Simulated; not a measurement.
Planning a run of the program on NaTaO3 (Pnma). The input:

```yaml
crystal:
  lattice:
    - [5.5212, 0.0, 0.0]
    - [0.0, 7.789, 0.0]
    - [0.0, 0.0, 5.4768]
  atoms:
    - { symbol: Na, position: [0.518, 0.25, 0.0023] }
    - { symbol: Na, position: [0.482, 0.75, 0.9977] }
    - { symbol: Na, position: [0.982, 0.75, 0.5023] }
    - { symbol: Na, position: [0.018, 0.25, 0.4977] }
    - { symbol: Ta, position: [0.0, 0.0, 0.0] }
    - { symbol: Ta, position: [0.0, 0.5, 0.0] }
    - { symbol: Ta, position: [0.5, 0.0, 0.5] }
    - { symbol: Ta, position: [0.5, 0.5, 0.5] }
    - { symbol: O, position: [0.9899, 0.25, 0.9384] }
    - { symbol: O, position: [0.0101, 0.75, 0.0616] }
    - { symbol: O, position: [0.5101, 0.75, 0.4384] }
    - { symbol: O, position: [0.4899, 0.25, 0.5616] }
    - { symbol: O, position: [0.2845, 0.031, 0.2143] }
    - { symbol: O, position: [0.7155, 0.531, 0.7857] }
    - { symbol: O, position: [0.2155, 0.969, 0.7143] }
    - { symbol: O, position: [0.7845, 0.469, 0.2857] }
    - { symbol: O, position: [0.7155, 0.969, 0.7857] }
    - { symbol: O, position: [0.2845, 0.469, 0.2143] }
    - { symbol: O, position: [0.7845, 0.031, 0.2857] }
    - { symbol: O, position: [0.2155, 0.531, 0.7143] }
kpoints:
  mp_grid: { grid: [4, 2, 4] }
hamiltonian:
  xc: lda
  pseudopotentials: { kind: paw, source: dft }
scf:
  occupations: { method: fixed }
gw:
  n_empty_bands: 703
  ecut_chi: 120.0
  qp_bands: [v4, c4]
  qp_kpoints: band_edges
  screening: { model: contour_deformation }
```

```sh
dft run input.yaml --threads 16 --pin off --max-ram 82944MiB --backend cuda --events-out ev --progress --plain --runs-dir out --devices 1 --max-vram 78GiB
```

How long will it take on 1 × NVIDIA GB200 (shared by 2 runs) with 16 threads of Arm Neoverse V2, shared host, and how much memory?

It took 71 s; on shared hardware allow 35 s to 2.4 min. Peak host memory was 7.0 GiB. The sizes that set the cost: 15219 plane waves a state, 18 irreducible k points, 811 bands summed, 681 plane waves in the screening and 11 SCF cycles.

The screening grows as filled bands × empty bands × pairs of k points, times the square of the screening basis for the matrix.

[Paths, hosts, dates, memory and timing lines, banners, echoed tables and standing remarks are left out of the program output.]

[Logs are printed without paths, hosts, clocks, repeated set-up lines and the standing remarks that a program may print on its own settings, such as how far it seeks lower states.]

[Runs of the session that timed out or met a known fault of the program may be left out.]

[Cells called generated may have been cut or substituted from an entry of the Crystallography Open Database or the Materials Project.]

[Hosts, paths, dates, database ids (printed as entryN), source tags and the programs' standing remarks are cut or masked in the printed files.]
